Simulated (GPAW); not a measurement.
Entries from a set of simulations; values are calculated unless marked as measured.

Dielectric function and optical constants of MgO (Periclase). Symmetry: Fm-3m, No. 225, cubic system. The conventional cell has a = 4.217 Å, b = 4.217 Å, c = 4.217 Å, α = 90.00°, β = 90.00°, γ = 90.00°. Nearest to Mg lie 6 O at 2.11 Å. Nearest to O lie 6 Mg at 2.11 Å. Farther neighbours and most contacts between anions are not listed. The calculation used DFT, LDA, plane-wave PAW (GPAW data sets), scalar-relativistic, RPA, optical limit (and 2 further levels or steps) in GPAW 26.7.0, with response mesh 14×14×14, line width 0.15 eV, local field cutoff 50 eV, cutoff 500 eV, RPA kernel in one of its runs. The electronic dielectric constant ε∞, mean over x, y and z (by symmetry where fewer were run) (RPA) is 3.11 and the main peak of Im epsilon, first axis is 10.9 eV. It took 3 runs, 26 s in all on 1 thread of Arm Neoverse V1, shared host (the runs of this entry). At this level (LDA, RPA) MgO has ε∞ = 3.11 and n = 1.77 at 1550 nm, and Im ε peaks at 10.9 eV. On the mesh the gap is 4.65 eV and the least direct gap 4.65 eV. The database entry behind the starting cell differs from later determinations by our own check (about 0.1 % long). In this version of GPAW the matrix elements of the optical limit are incomplete, which can lower ε − 1 by up to a tenth where first-row anions or d states rule, and shift it by more in d metals. Excitons and phonon-assisted transitions are missing; LDA gaps are as a rule too small, which pulls the onset down and ε∞ up. Distinct maxima of Im ε, read by a parabola through the highest points, lie at 8.79 eV (3.6), 9.23 eV (3.2), 10.02 eV (3.3) and 10.89 eV (4.9).

```xyz
2
Lattice="0.0000 2.1085 2.1085 2.1085 0.0000 2.1085 2.1085 2.1085 0.0000" Properties=species:S:1:pos:R:3 pbc="T T T"
Mg    0.0000    0.0000    0.0000
O     2.1085    2.1085    2.1085
```

[Machine, clock and banner lines and Python warnings are left out of the logs.]

[Logs are printed without paths, hosts, clocks, repeated set-up lines and the standing remarks that a program may print on its own settings, such as how far it seeks lower states.]

[Hosts, paths, dates, database ids (printed as entryN), source tags and the programs' standing remarks are cut or masked in the printed files.]
